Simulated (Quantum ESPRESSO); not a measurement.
# ZnS: pressure against volume, fitted and tested on a withheld row

The database entry behind the starting cell differs from later determinations by our own check (about 0.1 % short), so it need not match the best structure at ambient conditions.

System: ZnS, 1 Zn and 1 S in the cell, space group F-43m. From the study “ZnS (F-43m): phonon deformation potentials, worked out”.

Method: DFT LDA, scalar-relativistic, plane waves, JTH PAW pseudopotentials (Quantum ESPRESSO 7.5). Settings shared by all rows: cutoff 60 Ry, 8×8×8 k-mesh, fixed occupations, SCF threshold 1.00e-12 Ry.

Each row is one run; the cell is scaled evenly and the fractional positions agree within 0.0002.

Computed values, one withheld (times on 4 MPI ranks of AMD EPYC 9B45 (Zen 5), shared host):

```
volume (Å³/atom)  pressure (GPa)   time
          17.436            6.11  4.1 s
          17.992            2.77  4.1 s
          18.549           -0.05  4.1 s
          19.105               ?  4.2 s
          19.662           -4.49  4.6 s
```

What pressure should the row at volume = 19.105 Å³/atom hold? Fit a suitable law to the other rows.

**Law.** The bulk modulus is B = −dP/d ln V, and it changes with volume, so the pressure is fitted as a parabola in u = ln(V/18.549). In symbols, P = c0 + c1 u + c2 u², with pressure in GPa.

**Fit.** Least squares on 4 rows gives c0 = -0.062861, c1 = -87.4409 and c2 = 197.457.

```
volume (Å³/atom)          u  computed     fit  computed − fit
          17.436  -0.061879      6.11   6.104           0.006
          17.992  -0.030489      2.77   2.787          -0.017
          18.549          0     -0.05  -0.063           0.013
          19.662   0.058272     -4.49  -4.488          -0.002
```

At V = 18.549, where u = 0, the slope gives B = −dP/d ln V = 87.4 GPa. The fit crosses zero pressure at u = -7.2e-4, V = 18.54 Å³/atom.

**Prediction.** At volume = 19.105 Å³/atom, u = 0.029534, so the law predicts -2.473 GPa. The computed value is -2.46 GPa, 0.013 above the prediction (0.5 % of it). The row lies between fitted rows, so this is an interpolation.

[Host names and launcher messages were left out of these logs when they were recorded.]

[Logs are printed without paths, hosts, clocks, repeated set-up lines and the standing remarks that a program may print on its own settings, such as how far it seeks lower states.]

[Hosts, paths, dates, database ids (printed as entryN), source tags and the programs' standing remarks are cut or masked in the printed files.]
